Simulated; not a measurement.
# MoS2: convergence and level of theory in optics

How far do the settings move the optical read-outs of MoS2? The cell comes from an older database entry, whose edges can differ from later determinations, mostly by under a per cent.

Program: an electronic-structure code. Level of theory: DFT, PBE, plane-wave PAW, default files, scalar-relativistic, independent-particle optical response without local fields. Results are calculated unless marked as measured.

The database entry behind the starting cell differs from later determinations by our own check (about 0.3 % long), so it need not match the best structure at ambient conditions.

## (1) The starting structure

The structure is hexagonal, space group P6_3/mmc (No. 194). Conventional cell: a = 3.169 Å, b = 3.169 Å, c = 12.324 Å, α = 90.00°, β = 90.00°, γ = 120.00°. Mo has 6 S at 2.41 Å nearest. Nearest to S lie 3 Mo at 2.41 Å. Farther neighbours and most contacts between anions are not listed.

## (2) Spectrum

The spectrum is a sum over vertical transitions between filled and empty bands at the fixed density, so many empty bands are needed.

input.yaml

```yaml
crystal:
  lattice:
    - [3.169, 0.0, 0.0]
    - [-1.5845, 2.7444345046, 0.0]
    - [0.0, 0.0, 12.324]
  atoms:
    - { symbol: Mo, position: [0.6666666667, 0.3333333333, 0.75] }
    - { symbol: Mo, position: [0.3333333333, 0.6666666667, 0.25] }
    - { symbol: S, position: [0.6666666667, 0.3333333333, 0.377] }
    - { symbol: S, position: [0.3333333333, 0.6666666667, 0.877] }
    - { symbol: S, position: [0.6666666667, 0.3333333333, 0.123] }
    - { symbol: S, position: [0.3333333333, 0.6666666667, 0.623] }
kpoints:
  mp_grid: { grid: [8, 8, 2] }
scf:
  occupations: { method: fixed }
hamiltonian:
  xc: pbe
  pseudopotentials: { kind: paw }
output:
  optics:
    e_range: [0, 20]
    de: 0.05
    sigma: 0.15
    nscf_kmesh: { grid: [9, 9, 2] }
    bands: { spectra_wanted_up_to: 20 }
```

On the command line:

```
dft run input.yaml --threads 4 --pin off --max-ram 8192MiB --backend cpu --events-out ev --progress --plain --runs-dir out
```

Numbers of over 12 decimals in the logs are rounded to 6 here.

The program printed:

```text
[...]
Crystal: 6 atoms, lattice volume = 107.183 Å³
Basis set: ecut = 420 eV, 2081 PW (Γ)
Bands: 32, of which v1, the nominal top of the filled ones, is band 26 counted from 1 (25 counted from 0)
[...]
Space group: P63/mmc (ITA 194), of the structure as read, at distance tolerance 4.8e-5 Å
k-points: 20 of 128
[...]
preconditioner: auto → Resta (q_TF=auto, 2.418 Å⁻¹)  ε∞=8.7  [insulator: Δε(μ)=0.982 eV  Ē_g=7.755 eV  n_scr=26 (ndim 8)  ℏωp=21.5 eV  f_vac=0.016  ε∞_Penn≈8.7]
[...]
SCF 1 converged in 10 iterations: F = -13525.540720 eV  dr2 = 9.96e-13
[...]
SCF converged after 10 iterations
Free energy (F): -13525.540720 eV
[...]
Fermi energy:    10.897315 eV
[...]
(head of the table of spectra)
# eps_inf(xx yy zz) = 16.192860 16.192860 9.922190
# eps_inf_bands = all
# eps_inf_summed_bands(xx yy zz) = 16.152940 16.152940 9.886391
# eps_inf_completed(xx yy zz) = 16.192860 16.192860 9.922190
# k_sum = mesh_cells
# eps2_relative_error = 0.0006
# eps_inf_relative_error = 0.0038
# f_sum_n_eff(xx yy zz) = 40.803455 40.803455 41.162543 of n_electrons = 52.000000
# f_sum_n_eff_momentum_only(xx yy zz) = 43.909246 43.909246 44.056949
# n_bands = 77
# n_bands_set_by = photon_energy
# valid_up_to_ev = 25.418200
# evaluated_top_ev = 89.950000
# all_electron_strengths = true
# band_completion = completed
# lanczos_steps = 11
# wanted_up_to_ev = 20.000000
# change_inside_cells = 0.0035 (estimated)
```

It took 55 s on 4 threads of Arm Neoverse V2, shared host; peak memory 1.2 GiB; 3.6 min of CPU time.

Read-outs, printed or worked out from the files:

```
electronic dielectric constant ε∞, mean over x, y and z (by symmetry where fewer were run)                                                          : 14.10
absorption onset, first axis (α over 10⁴ cm⁻¹, or the direct gap if that lies higher)                                                               : 1.654 eV
main peak of Im epsilon, first axis                                                                                                                 : 2.858 eV
photocurrent from vertical transitions in a film 500 nm thick on a perfect mirror (two passes), AM1.5G, no front reflection, all carriers collected : 23.89 mA/cm²
least direct gap on the mesh                                                                                                                        : 1.654 eV
bands summed                                                                                                                                        : 77
spectra valid up to                                                                                                                                 : 25.42 eV
program's estimate of the k-sum error in Im epsilon                                                                                                 : 0.06 %
electrons in the f-sum                                                                                                                              : 40.80
```

The Im ε has structure finer than the step of the table below, so its rows give means over 1 eV, whole bins alone (the curve runs from 0 to 20 eV). Peaks (eV: height): E ∥ x or y 2.9: 29.2, 4.3: 17.4, 10.3: 6.04; E ∥ z 5.5: 23.8, 9.4: 9.55.

Im ε against photon energy; means over each step:

| photon energy (eV) | E ∥ x or y | E ∥ z |
| --- | --- | --- |
| 1 | 0.0105 | 0 |
| 2 | 9.85 | 0.828 |
| 3 | 23.7 | 5.18 |
| 4 | 15.3 | 6.25 |
| 5 | 12.2 | 18.2 |
| 6 | 8.01 | 12.2 |
| 7 | 4.92 | 5.56 |
| 8 | 2.68 | 5.75 |
| 9 | 2.74 | 8.74 |
| 10 | 5.09 | 7.23 |
| 11 | 5.21 | 4.16 |
| 12 | 3.65 | 3.56 |
| 13 | 2.78 | 2.10 |
| 14 | 2.43 | 2.41 |
| 15 | 1.73 | 1.60 |
| 16 | 1.14 | 0.910 |
| 17 | 0.829 | 0.591 |
| 18 | 0.562 | 0.419 |
| 19 | 0.397 | 0.363 |

## (3) Spin-orbit coupling

Does spin-orbit coupling matter here? It needs spinor wave functions, so it costs several times more.

This step: DFT, PBE, plane-wave PAW, default files, with spin-orbit coupling, independent-particle optical response without local fields.

Edit input.yaml of step 2 so:

```diff
@@ -18,3 +18,6 @@
   xc: pbe
-  pseudopotentials: { kind: paw }
+  pseudopotentials: { kind: paw_fr }
+magnetization:
+  noncollinear: true
+  spin_orbit: true
 output:
```

The program printed:

```text
[...]
Crystal: 6 atoms, lattice volume = 107.183 Å³
Basis set: ecut = 420 eV, 2081 PW (Γ)
Bands: 64, of which v1, the nominal top of the filled ones, is band 52 counted from 1 (51 counted from 0)
[...]
k-points: 20 of 128
[...]
SCF 1 converged in 12 iterations: F = -13527.897738 eV  dr2 = 7.32e-13
[...]
SCF converged after 12 iterations
Magnetization: |M| = 0.0000 μB,  M = (+0.0000, +0.0000, +0.0000) μB
[...]
Free energy (F): -13527.897738 eV
[...]
Fermi energy:    10.902289 eV
[...]
(head of the table of spectra)
# eps_inf(xx yy zz) = 16.208696 16.208696 9.926420
# eps_inf_bands = all
# eps_inf_summed_bands(xx yy zz) = 16.168776 16.168776 9.890622
# eps_inf_completed(xx yy zz) = 16.208696 16.208696 9.926420
# k_sum = mesh_cells
# eps2_relative_error = 0.0005
# eps_inf_relative_error = 0.0038
# f_sum_n_eff(xx yy zz) = 40.807124 40.807124 41.165569 of n_electrons = 52.000000
# f_sum_n_eff_momentum_only(xx yy zz) = 43.915575 43.915575 44.062732
# n_bands = 154
# n_bands_set_by = photon_energy
# valid_up_to_ev = 25.472628
# evaluated_top_ev = 89.900000
# all_electron_strengths = true
# band_completion = completed
# lanczos_steps = 11
# wanted_up_to_ev = 20.000000
# change_inside_cells = 0.0035 (estimated)
```

Wall time 14 min (4 threads); peak memory 3.1 GiB; 44 min of CPU time.

This step gave:

* electronic dielectric constant ε∞, mean over x, y and z (by symmetry where fewer were run): 14.11
* absorption onset, first axis (α over 10⁴ cm⁻¹, or the direct gap if that lies higher): 1.621 eV
* main peak of Im epsilon, first axis: 2.863 eV
* photocurrent from vertical transitions in a film 500 nm thick on a perfect mirror (two passes), AM1.5G, no front reflection, all carriers collected: 24.77 mA/cm²
* least direct gap on the mesh: 1.621 eV
* bands summed: 154
* spectra valid up to: 25.47 eV
* program's estimate of the k-sum error in Im epsilon: 0.05 %
* electrons in the f-sum: 40.81

The Im ε, E ∥ x or y has structure finer than the step of the table below, so its rows give means over 1 eV, whole bins alone (the curve runs from 0 to 20 eV). Peaks (eV: height): base run 2.9: 29.2, 4.3: 17.4, 10.3: 6.04; spin-orbit coupling 2.9: 28.7, 4.3: 17.1, 10.3: 6.02.

The runs together, line E ∥ x or y. Im ε, E ∥ x or y against photon energy; means over each step:

| photon energy (eV) | base run | spin-orbit coupling |
| --- | --- | --- |
| 1 | 0.0105 | 0.0231 |
| 2 | 9.85 | 10.0 |
| 3 | 23.7 | 23.5 |
| 4 | 15.3 | 15.3 |
| 5 | 12.2 | 12.3 |
| 6 | 8.01 | 8.03 |
| 7 | 4.92 | 4.93 |
| 8 | 2.68 | 2.70 |
| 9 | 2.74 | 2.75 |
| 10 | 5.09 | 5.09 |
| 11 | 5.21 | 5.20 |
| 12 | 3.65 | 3.66 |
| 13 | 2.78 | 2.78 |
| 14 | 2.43 | 2.43 |
| 15 | 1.73 | 1.73 |
| 16 | 1.14 | 1.15 |
| 17 | 0.829 | 0.829 |
| 18 | 0.562 | 0.562 |
| 19 | 0.397 | 0.397 |

ε∞ stays at 14.1, the least direct gap goes from 1.65 to 1.62 eV, the onset goes from 1.65 to 1.62 eV and the main peak stays at 2.86 eV, at 15 times the base run's time.

## (4) Outcome

| Item | Value |
| --- | --- |
| electronic dielectric constant ε∞, mean over x, y and z (by symmetry where fewer were run) (independent particles) | 14.1 |
| absorption onset, first axis (α over 10⁴ cm⁻¹, or the direct gap if that lies higher) | 1.65 eV |
| main peak of Im epsilon, first axis | 2.86 eV |
| photocurrent from vertical transitions in a film 500 nm thick on a perfect mirror (two passes), AM1.5G, no front reflection, all carriers collected | 23.9 mA/cm² |

**Reading.** ε∞ changes by under 1 % in “spin-orbit coupling”. Lines 0.15 eV wide carry a tail of absorption under the direct gap, past the threshold already at 1.56 eV. Excitons and phonon-assisted transitions are missing, and so are local fields; PBE gaps are as a rule too small, which pulls the onset down and ε∞ up. In the base run ε includes the program's bounded estimate of what the bands above those summed add.

[Logs are printed without paths, hosts, clocks, repeated set-up lines and the standing remarks that a program may print on its own settings, such as how far it seeks lower states.]

[Hosts, paths, dates, database ids (printed as entryN), source tags and the programs' standing remarks are cut or masked in the printed files.]
